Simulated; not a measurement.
# Charge state +2 of I_N in GaN (F-43m)

Aim: the structure, spin and electronic states of I_N in GaN (F-43m) with charge +2. The model is a cell of 54 host atoms with 1 N taken out and 1 I put in.

Calculated with an electronic-structure code; plane-wave PAW DFT, r2SCAN; relaxation and single points of a defect supercell at fixed charge in a uniform background.

### 1. Set-up

The cell holds 54 atoms: 27 Ga, 26 N and 1 I. Cell: a = 9.542 Å, b = 9.542 Å, c = 9.542 Å, α = 60.0°, β = 60.0°, γ = 60.0°. It derives from GaN (space group F-43m). Nearest the centre at fractional (0.417, 0.417, 0.417): I28 at 0.00 Å, Ga29 at 1.95 Å, Ga45 at 1.95 Å, Ga33 at 1.95 Å, Ga27 at 1.95 Å, N46 at 3.18 Å, N34 at 3.18 Å, N16 at 3.18 Å. The cell carries charge +2.

Coordinates:

```xyz
54
Lattice="0.0000 6.7473 6.7473 6.7473 0.0000 6.7473 6.7473 6.7473 0.0000" Properties=species:S:1:pos:R:3 pbc="T T T"
Ga    0.0000    0.0000    0.0000
N     1.1245    1.1245    1.1245
Ga    2.2491    2.2491    0.0000
N     3.3736    3.3736    1.1245
Ga    4.4982    4.4982    0.0000
N     5.6227    5.6227    1.1245
Ga    2.2491    0.0000    2.2491
N     3.3736    1.1245    3.3736
Ga    4.4982    2.2491    2.2491
N     5.6227    3.3736    3.3736
Ga    6.7473    4.4982    2.2491
N     7.8718    5.6227    3.3736
Ga    4.4982    0.0000    4.4982
N     5.6227    1.1245    5.6227
Ga    6.7473    2.2491    4.4982
N     7.8718    3.3736    5.6227
Ga    8.9964    4.4982    4.4982
N    10.1209    5.6227    5.6227
Ga    0.0000    2.2491    2.2491
N     1.1245    3.3736    3.3736
Ga    2.2491    4.4982    2.2491
N     3.3736    5.6227    3.3736
Ga    4.4982    6.7473    2.2491
N     5.6227    7.8718    3.3736
Ga    2.2491    2.2491    4.4982
N     3.3736    3.3736    5.6227
Ga    4.4982    4.4982    4.4982
I     5.6227    5.6227    5.6227
Ga    6.7473    6.7473    4.4982
N     7.8718    7.8718    5.6227
Ga    4.4982    2.2491    6.7473
N     5.6227    3.3736    7.8718
Ga    6.7473    4.4982    6.7473
N     7.8718    5.6227    7.8718
Ga    8.9964    6.7473    6.7473
N    10.1209    7.8718    7.8718
Ga    0.0000    4.4982    4.4982
N     1.1245    5.6227    5.6227
Ga    2.2491    6.7473    4.4982
N     3.3736    7.8718    5.6227
Ga    4.4982    8.9964    4.4982
N     5.6227   10.1209    5.6227
Ga    2.2491    4.4982    6.7473
N     3.3736    5.6227    7.8718
Ga    4.4982    6.7473    6.7473
N     5.6227    7.8718    7.8718
Ga    6.7473    8.9964    6.7473
N     7.8718   10.1209    7.8718
Ga    4.4982    4.4982    8.9964
N     5.6227    5.6227   10.1209
Ga    6.7473    6.7473    8.9964
N     7.8718    7.8718   10.1209
Ga    8.9964    8.9964    8.9964
N    10.1209   10.1209   10.1209
```

The host's dielectric constants go in as inputs: 6.00 for the electrons alone, 10.56 with the ions, computed on the host (DFPT, PBEsol, on the r2SCAN cell), and a cell off the functional's own equilibrium shifts the ionic part.

The cell's shortest repeat is 9.5 Å.

### 2. Geometry, r2SCAN

Random displacements of about 0.05 Å break the site symmetry at the start, so that the relaxation can reach a distorted minimum if there is one. Forces are taken on a 2×2×2 shifted mesh. The cell holds 2 electrons fewer than the neutral one, with a uniform background that keeps it neutral on the whole.

qp2.relax/input.yaml

```yaml
crystal:
  lattice:
    - [0.0, 6.74729083, 6.74729083]
    - [6.74729083, 0.0, 6.74729083]
    - [6.74729083, 6.74729083, 0.0]
  atoms:
    - { symbol: Ga, position: [0.0, 0.0, 0.0] }
    - { symbol: "N", position: [0.08333333, 0.08333333, 0.08333333] }
    - { symbol: Ga, position: [0.0, 0.0, 0.33333333] }
    - { symbol: "N", position: [0.08333333, 0.08333333, 0.41666667] }
    - { symbol: Ga, position: [0.0, 0.0, 0.66666667] }
    - { symbol: "N", position: [0.08333333, 0.08333333, 0.75] }
    - { symbol: Ga, position: [0.0, 0.33333333, 0.0] }
    - { symbol: "N", position: [0.08333333, 0.41666667, 0.08333333] }
    - { symbol: Ga, position: [0.0, 0.33333333, 0.33333333] }
    - { symbol: "N", position: [0.08333333, 0.41666667, 0.41666667] }
    - { symbol: Ga, position: [0.0, 0.33333333, 0.66666667] }
    - { symbol: "N", position: [0.08333333, 0.41666667, 0.75] }
    - { symbol: Ga, position: [0.0, 0.66666667, 0.0] }
    - { symbol: "N", position: [0.08333333, 0.75, 0.08333333] }
    - { symbol: Ga, position: [0.0, 0.66666667, 0.33333333] }
    - { symbol: "N", position: [0.08333333, 0.75, 0.41666667] }
    - { symbol: Ga, position: [0.0, 0.66666667, 0.66666667] }
    - { symbol: "N", position: [0.08333333, 0.75, 0.75] }
    - { symbol: Ga, position: [0.33333333, 0.0, 0.0] }
    - { symbol: "N", position: [0.41666667, 0.08333333, 0.08333333] }
    - { symbol: Ga, position: [0.33333333, 0.0, 0.33333333] }
    - { symbol: "N", position: [0.41666667, 0.08333333, 0.41666667] }
    - { symbol: Ga, position: [0.33333333, 0.0, 0.66666667] }
    - { symbol: "N", position: [0.41666667, 0.08333333, 0.75] }
    - { symbol: Ga, position: [0.33333333, 0.33333333, 0.0] }
    - { symbol: "N", position: [0.41666667, 0.41666667, 0.08333333] }
    - { symbol: Ga, position: [0.33333333, 0.33333333, 0.33333333] }
    - { symbol: I, position: [0.41666667, 0.41666667, 0.41666667] }
    - { symbol: Ga, position: [0.33333333, 0.33333333, 0.66666667] }
    - { symbol: "N", position: [0.41666667, 0.41666667, 0.75] }
    - { symbol: Ga, position: [0.33333333, 0.66666667, 0.0] }
    - { symbol: "N", position: [0.41666667, 0.75, 0.08333333] }
    - { symbol: Ga, position: [0.33333333, 0.66666667, 0.33333333] }
    - { symbol: "N", position: [0.41666667, 0.75, 0.41666667] }
    - { symbol: Ga, position: [0.33333333, 0.66666667, 0.66666667] }
    - { symbol: "N", position: [0.41666667, 0.75, 0.75] }
    - { symbol: Ga, position: [0.66666667, 0.0, 0.0] }
    - { symbol: "N", position: [0.75, 0.08333333, 0.08333333] }
    - { symbol: Ga, position: [0.66666667, 0.0, 0.33333333] }
    - { symbol: "N", position: [0.75, 0.08333333, 0.41666667] }
    - { symbol: Ga, position: [0.66666667, 0.0, 0.66666667] }
    - { symbol: "N", position: [0.75, 0.08333333, 0.75] }
    - { symbol: Ga, position: [0.66666667, 0.33333333, 0.0] }
    - { symbol: "N", position: [0.75, 0.41666667, 0.08333333] }
    - { symbol: Ga, position: [0.66666667, 0.33333333, 0.33333333] }
    - { symbol: "N", position: [0.75, 0.41666667, 0.41666667] }
    - { symbol: Ga, position: [0.66666667, 0.33333333, 0.66666667] }
    - { symbol: "N", position: [0.75, 0.41666667, 0.75] }
    - { symbol: Ga, position: [0.66666667, 0.66666667, 0.0] }
    - { symbol: "N", position: [0.75, 0.75, 0.08333333] }
    - { symbol: Ga, position: [0.66666667, 0.66666667, 0.33333333] }
    - { symbol: "N", position: [0.75, 0.75, 0.41666667] }
    - { symbol: Ga, position: [0.66666667, 0.66666667, 0.66666667] }
    - { symbol: "N", position: [0.75, 0.75, 0.75] }
  host:
    repeats: [3, 3, 3]
    atoms:
      - { symbol: Ga, position: [0.0, 0.0, 0.0] }
      - { symbol: "N", position: [0.25, 0.25, 0.25] }
total_charge: 2
basis:
  ecutwfc: 500
  xc_grid: 2
hamiltonian:
  xc: r2scan
  pseudopotentials: { kind: paw, paw: { folder: soft_1 } }
kpoints:
  mp_grid: { grid: [2, 2, 2], shift: [0.5, 0.5, 0.5] }
scf:
  occupations: { method: fixed }
  max_iter: 80
output:
  forces: true
  charged_corrections:
    epsilon: 6.0
    static_epsilon: 10.56
    defect_position: [0.416667, 0.416667, 0.416667]
relax:
  f_tol: 0.02
  max_steps: 80
  random_displacement: { amplitude: 0.05, seed: 4700 }
checkpoint:
  write: "../qp2.relax.run"
  compress: false
  write_wavefunctions: true
  write_every: 100000
```

Command:

```bash
> dft run input.yaml --threads 4 --pin off --max-ram 15073MiB --backend cpu --events-out ev --progress --plain --runs-dir out
```

Numbers of over 12 decimals in the logs are rounded to 6 here.

The program printed:

```text
[... repeated set-up lines and file paths are left out, and long positions are rounded to six places ...]
Engine: dft, aarch64-unknown-linux-gnu
Pseudopotentials: kind: paw
Pseudopotential: Ga, paw, valence charge 13, recommended cutoff 500 eV (meta_gga), soft_1/Ga.paw
Pseudopotential: N, paw, valence charge 5, recommended cutoff 500 eV (meta_gga), soft_1/N.paw
Pseudopotential: I, paw, valence charge 17, recommended cutoff 500 eV (meta_gga), soft_1/I.paw
Functional definition: r2SCAN
  parameter k0 = 0.174
  parameter k1 = 0.065
  parameter a1 = 4.9479
  exchange = r2scan_x(k0 = k0, k1 = k1, a1 = a1)
  correlation = r2scan_c
Crystal: 54 atoms, lattice volume = 614.353 Å³
Basis set: ecut = 500 eV, 15593 PW (Γ), exchange–correlation on 144×144×144 points (8 copies of the dense FFT grid, shifted against one another)
Bands: 302, of which v1, the nominal top of the filled ones, is band 248 counted from 1 (247 counted from 0)
Symmetry: 1 space group operations
k-points: 4 of 8 (time reversal used)
Non-local potential: Ga, projectors of the file, l = 0: 2, l = 1: 2, l = 2: 3, l = 3: 1
Non-local potential: N, projectors of the file, l = 0: 2, l = 1: 2, l = 2: 1
Non-local potential: I, projectors of the file, l = 0: 2, l = 1: 2, l = 2: 2, l = 3: 1
PAW form: soft (Blöchl's): semilocal exchange-correlation on the pseudo side does not see the compensation charge
PAW frozen core: Ga, regenerated for the run's functional (the file was generated under x = pbe(κ = 0.804, μ = 0.219515), c = pbe(β = 0.066725))
PAW frozen core: N, regenerated for the run's functional (the file was generated under x = pbe(κ = 0.804, μ = 0.219515), c = pbe(β = 0.066725))
PAW frozen core: I, regenerated for the run's functional (the file was generated under x = pbe(κ = 0.804, μ = 0.219515), c = pbe(β = 0.066725))
PAW one-centre angular grid: Ga, 590 points (default); XC on 160 Gauss nodes
PAW one-centre angular grid: N, 302 points (default); XC on 160 Gauss nodes
PAW one-centre angular grid: I, 590 points (default); XC on 160 Gauss nodes
Initial density: superposition of atomic densities (chi_scale 0.1, normalization cell, long waves kept (reshape's long-wave potential 0.03 eV rms))
Initial wavefunctions: pseudopotential atomic-orbital guess
Functional: x = r2scan, c = r2scan; τ floored in thin density (d = 2e-4 eV/Å³)
SCF iter   1: F=—  HF=-119927.039974 eV  |F-HF|=—  |Δ(HF+E_count)|=         —  Δρ=1.29e-1  dr2=8.57e1  dr2_τ=7.75e0  ethr=3.10e-3  ⟨swp⟩=5.2  Hψ=4176  notcnv=0  defer=200
preconditioner: auto → Resta (q_TF=auto, 2.633 Å⁻¹)  ε∞=4.3  [insulator: Δε(μ)=3.467 eV  Ē_g=18.284 eV  n_scr=168 (ndim 8)  ℏωp=33.0 eV  f_vac=0.000  ε∞_Penn≈4.3]
SCF iter   2: F=—  HF=-119906.880119 eV  |F-HF|=—  |Δ(HF+E_count)|=    2.02e1  Δρ=5.52e-2  dr2=1.21e1  dr2_τ=1.13e0  ethr=3.10e-3  ⟨swp⟩=4.0  Hψ=2333  notcnv=0  defer=207
SCF iter   3: F=—  HF=-119906.652905 eV  |F-HF|=—  |Δ(HF+E_count)|=   2.27e-1  Δρ=1.90e-2  dr2=1.80e0  dr2_τ=1.14e-1  ethr=2.43e-3  ⟨swp⟩=4.0  Hψ=1696  notcnv=0  defer=203
SCF iter   4: F=—  HF=-119906.498913 eV  |F-HF|=—  |Δ(HF+E_count)|=   1.54e-1  Δρ=4.84e-3  dr2=8.41e-2  dr2_τ=3.29e-3  ethr=3.63e-4  ⟨swp⟩=3.8  Hψ=2005  notcnv=0  defer=208
SCF iter   5: F=—  HF=-119906.557220 eV  |F-HF|=—  |Δ(HF+E_count)|=   5.83e-2  Δρ=1.73e-3  dr2=1.67e-2  dr2_τ=1.61e-3  ethr=1.70e-5  ⟨swp⟩=4.0  Hψ=2005  notcnv=0  defer=208
SCF iter   6: F=—  HF=-119906.546357 eV  |F-HF|=—  |Δ(HF+E_count)|=   1.09e-2  Δρ=5.07e-4  dr2=1.92e-3  dr2_τ=8.88e-5  ethr=3.37e-6  ⟨swp⟩=3.0  Hψ=1997  notcnv=0  defer=208
SCF iter   7: F=—  HF=-119906.546389 eV  |F-HF|=—  |Δ(HF+E_count)|=   3.23e-5  Δρ=1.44e-4  dr2=1.08e-4  dr2_τ=1.29e-5  ethr=3.88e-7  ⟨swp⟩=3.0  Hψ=2251  notcnv=0  defer=208
SCF iter   8: F=—  HF=-119906.546451 eV  |F-HF|=—  |Δ(HF+E_count)|=   6.17e-5  Δρ=5.67e-5  dr2=1.59e-5  dr2_τ=2.23e-6  ethr=2.17e-8  ⟨swp⟩=3.0  Hψ=2089  notcnv=0  defer=208
SCF iter   9: F=-119906.546452 eV  HF=-119906.546453 eV  |F-HF|=1.95e-6  |Δ(HF+E_count)|=   2.71e-6  Δρ=2.22e-5  dr2=3.01e-6  dr2_τ=2.51e-7  ethr=2.02e-9  ⟨swp⟩=4.0  Hψ=4180  notcnv=0
SCF 1 converged in 9 iterations: F = -119906.546452 eV  dr2 = 3.01e-6
  greatest PAW one-centre occupation: 0.999 electrons in one spin orbital (limit 2), on the I atom at site 27 (counted from 0), in its partial waves of l = 2
relax step   1: F+E_penalty+E_count = -119906.54645150 eV  Δ(F+E_penalty+E_count) = +0.000e0 eV  max|allowed force component| = 1.305e1 eV/Å  Δτ_max = 0.0000 Å  (9 SCF iters, dr2 threshold 1.00e-5 eV, accepted)
[... the SCF cycles and remarks between the steps are left out from here to the last step ...]
relax step   2: F+E_penalty+E_count = -119916.82360200 eV  Δ(F+E_penalty+E_count) = -1.028e1 eV  max|allowed force component| = 5.587e0 eV/Å  Δτ_max = 0.1950 Å  (7 SCF iters, dr2 threshold 1.00e-4 eV, accepted)
relax step   3: F+E_penalty+E_count = -119921.40656237 eV  Δ(F+E_penalty+E_count) = -4.583e0 eV  max|allowed force component| = 1.942e0 eV/Å  Δτ_max = 0.2000 Å  (7 SCF iters, dr2 threshold 1.00e-4 eV, accepted)
relax step   4: F+E_penalty+E_count = -119922.24790286 eV  Δ(F+E_penalty+E_count) = -8.413e-1 eV  max|allowed force component| = 8.822e-2 eV/Å  Δτ_max = 0.1526 Å  (6 SCF iters, dr2 threshold 1.00e-4 eV, accepted)
relax step   5: F+E_penalty+E_count = -119922.25261555 eV  Δ(F+E_penalty+E_count) = -4.713e-3 eV  max|allowed force component| = 1.065e-2 eV/Å  Δτ_max = 0.0070 Å  (6 SCF iters, dr2 threshold 4.86e-7 eV, accepted)
iter 1 solved again at ethr=1.37e-11 eV; its pass at ethr=3.10e-3 eV (dr2=6.80e-8 eV) is discarded
SCF iter   1: F=—  HF=-119922.252616 eV  |F-HF|=—  |Δ(HF+E_count)|=         —  Δρ=3.01e-6  dr2=6.77e-8  dr2_τ=6.11e-9  ethr=1.37e-11  ⟨swp⟩=1.0  Hψ=3080  notcnv=0  defer=208
SCF iter   2: F=-119922.252616 eV  HF=-119922.252616 eV  |F-HF|=8.44e-10  |Δ(HF+E_count)|=   5.06e-9  Δρ=1.64e-6  dr2=2.23e-8  dr2_τ=7.01e-10  ethr=1.36e-11  ⟨swp⟩=4.0  Hψ=3264  notcnv=0
SCF 6 converged in 2 iterations: F = -119922.252616 eV  dr2 = 2.23e-8
relax step   6: F+E_penalty+E_count = -119922.25261558 eV  Δ(F+E_penalty+E_count) = -2.485e-8 eV  max|allowed force component| = 1.063e-2 eV/Å  Δτ_max = 0.0000 Å  (2 SCF iters, accepted)
NSCF: frozen V_eff on 4 k-points
the band table was solved once a step of the walk had ended and its energy, with any forces and stress, was formed, with the checks that follow a solve (4732 applications of the Hamiltonian). They found nothing against the state; [...]
iter 1 solved again at ethr=4.51e-12 eV; its pass at ethr=3.10e-3 eV (dr2=2.24e-8 eV) is discarded
SCF iter   1: F=—  HF=-119922.252616 eV  |F-HF|=—  |Δ(HF+E_count)|=         —  Δρ=1.64e-6  dr2=2.23e-8  dr2_τ=7.01e-10  ethr=4.51e-12  ⟨swp⟩=1.0  Hψ=3364  notcnv=0
SCF iter   2: F=-119922.252616 eV  HF=-119922.252616 eV  |F-HF|=2.62e-10  |Δ(HF+E_count)|=   2.08e-9  Δρ=1.08e-6  dr2=1.01e-8  dr2_τ=1.26e-10  ethr=4.50e-12  ⟨swp⟩=3.0  Hψ=2771  notcnv=0
SCF 7 converged in 2 iterations: F = -119922.252616 eV  dr2 = 1.01e-8
NSCF: frozen V_eff on 4 k-points
the band table was solved once a step of the walk had ended and its energy, with any forces and stress, was formed, with the checks that follow a solve (3662 applications of the Hamiltonian). They found nothing against the state; [...]
SCF converged after 2 iterations
Free energy (F): -119922.252616 eV
Harris-Foulkes:  -119922.252616 eV  (|F-HF|=2.62e-10)
Internal energy: -119922.252616 eV  (E = F + TS)
E sigma→0 (E₀):  -119922.252616 eV
Fermi energy:    9.953287 eV
--- Per-component energies (eV) ---
  E_band       = -517.463113
  E_kinetic    = 6527.552768
  E_local      = -39128.453392  (includes V_loc(G=0)·N_el)
  E_nonlocal   = -1352.398479
  E_hartree    = 24776.402869
  E_xc         = -3163.673488
  E_vxc        = -3805.909349  (∫ρ·V_xc dr)
  E_paw        = -62488.655103  (= ΣΔE_a)
  E_vpaw       = -12517.973180  (= ΣTr[D̂ρ^β])
  E_aug_tail   = -0.000092  (compensation charges beyond the density's cutoff)
  E_vtau       = 206.913673  (kinetic-family band-sum trace: ∫τ·v_τ [+ j·A + Jᵃ·Aᵃ] dr)
  E_ewald      = -45074.699341
  E_core_change = -18.328359  (= ΣΔE_core)
  E_smearing   = -0.000000  (= −TS)
  E_closure    = -0.000000  (closes the sum)
  E_deformation_potential = 37.315803  (in the stress; not in F)
  Σ components = -119922.252616   (vs F -119922.252616, Δ=0.00e0)
--- Forces (eV/Å), atoms counted from 1 ---
  atom   1  Ga     0.00066110    -0.00059623     0.00040795
  atom   2  N     -0.00119230    -0.00198441    -0.00206605
  [... 9 atoms left out ...]
  atom  12  N      0.00224685     0.00131580    -0.00158287
  [... 3 atoms left out ...]
  atom  16  N      0.00203026    -0.00174750     0.00115193
  [... 10 atoms left out ...]
  atom  27  Ga    -0.01057341    -0.00984603    -0.00977731
  atom  28  I      0.00123747     0.00289855     0.00361319
  atom  29  Ga     0.00806986     0.00825509    -0.00850967
  atom  30  N      0.00113427     0.00118084     0.00038604
  [... 2 atoms left out ...]
  atom  33  Ga     0.00774774    -0.00879795     0.00811302
  atom  34  N      0.00048007    -0.00017024     0.00103262
  [... 10 atoms left out ...]
  atom  45  Ga    -0.00768148     0.00767317     0.00821277
  atom  46  N     -0.00040907     0.00056667    -0.00002179
  [... 8 atoms left out ...]
  max |Σ_I F_I| component: 4.57e-3 eV/Å
--- Charged-cell corrections in eV (Makov–Payne, q = +2.000 e, ε = 10.560) ---
  F (periodic)     = -119922.252616  (uncorrected; the corrections below are reported, never added to it)
  E_corr1          = +0.926584  (monopole, q²α_M/2εL)
  F Makov-Payne    = -119921.326032  (F + E_corr1; no measured alignment; for a localised charge, not one spread in a band: unchecked)
  no potential alignment in this run, which stands beside a crystal: run the host's input off dft write-host-input, and read the two finished runs by dft place-levels (neither reads a slab, a wire or a sheet, whose cell leaves a vacuum)
--- Band table (eV) ---
  k-point 0: bands = ["-36.5030", "-36.5019", "-36.5019", "-36.4825", [... 294 left out ...] "19.4747", "19.5379", "19.7576", "20.4688"]
  k-point 1: bands = ["-36.5030", "-36.5019", "-36.5019", "-36.4825", [... 294 left out ...] "19.1403", "19.2103", "19.5216", "19.9005"]
  [... further k-points left out ...]
--- Relaxed structure (6 steps of the walk, 6 accepted, 0 SCFs on fresh bases) ---
  F+E_penalty+E_count = -119922.25261558 eV   max|allowed force component| = 1.063e-2 eV/Å
  atoms:
    - { symbol: Ga, position: [0.000388, -0.000109, -0.001089] }
    - { symbol: N, position: [0.084116, 0.083624, 0.082636] }
    [... 9 atoms left out ...]
    - { symbol: N, position: [0.077766, 0.418047, 0.753130] }
    [... 3 atoms left out ...]
    - { symbol: N, position: [0.077768, 0.754142, 0.417052] }
    [... 10 atoms left out ...]
    - { symbol: Ga, position: [0.312751, 0.312286, 0.311260] }
    - { symbol: I, position: [0.417340, 0.416866, 0.415842] }
    - { symbol: Ga, position: [0.312773, 0.312298, 0.729681] }
    - { symbol: N, position: [0.418551, 0.418080, 0.753128] }
    [... 2 atoms left out ...]
    - { symbol: Ga, position: [0.312776, 0.730710, 0.311290] }
    - { symbol: N, position: [0.418550, 0.754160, 0.417075] }
    [... 10 atoms left out ...]
    - { symbol: Ga, position: [0.731196, 0.312295, 0.311270] }
    - { symbol: N, position: [0.754645, 0.418078, 0.417054] }
    [... 8 atoms left out ...]
```

It took 5.2 min on 4 threads of Arm Neoverse V2, shared host; peak memory 5.3 GiB.

The steps of the relaxation:

```tsv
step	energy less that of the first step (eV)	largest force component (eV/Å)
1	0.0000	13.0547
2	-10.2772	5.5873
3	-14.8601	1.9415
4	-15.7015	0.0882
5	-15.7062	0.0106
6	-15.7062	0.0106
```

The atoms that moved most (Å, from the sites as typed, ahead of the random displacement, the mean shift of all atoms taken out):

```tsv
atom	dx	dy	dz	length
Ga27	-0.287	-0.287	-0.287	0.497
Ga45	-0.287	0.287	0.287	0.497
Ga33	0.287	-0.287	0.287	0.497
Ga29	0.287	0.287	-0.287	0.497
N34	0.035	0.016	0.035	0.052
N46	0.016	0.035	0.035	0.051
N44	-0.035	-0.016	0.035	0.051
N30	0.034	0.034	0.016	0.051
```

The largest force component ends at 0.0106 eV/Å, within the tolerance of 0.02 eV/Å. The energy fell by 15.71 eV, counted from the randomly displaced start.

Neighbours of I28 at the end:

```tsv
atom	distance (Å)
Ga27	2.444
Ga29	2.445
Ga33	2.445
Ga45	2.445
N22	3.229
N10	3.229
N26	3.229
N16	3.229
N32	3.229
N12	3.229
N24	3.229
N40	3.229
N44	3.230
N30	3.230
N34	3.230
N46	3.230
```

(Part 1 of 2 ends here.)

[Logs are printed without paths, hosts, clocks, repeated set-up lines and the standing remarks that a program may print on its own settings, such as how far it seeks lower states.]

[Hosts, paths, dates, database ids (printed as entryN), source tags and the programs' standing remarks are cut or masked in the printed files.]

[A defect's name tells the site on which it was built; relaxed atoms can leave that site.]

[For some hosts the program warned that the k-mesh of the response run may be too coarse for force constants and the static dielectric constant; such warnings are not shown here.]
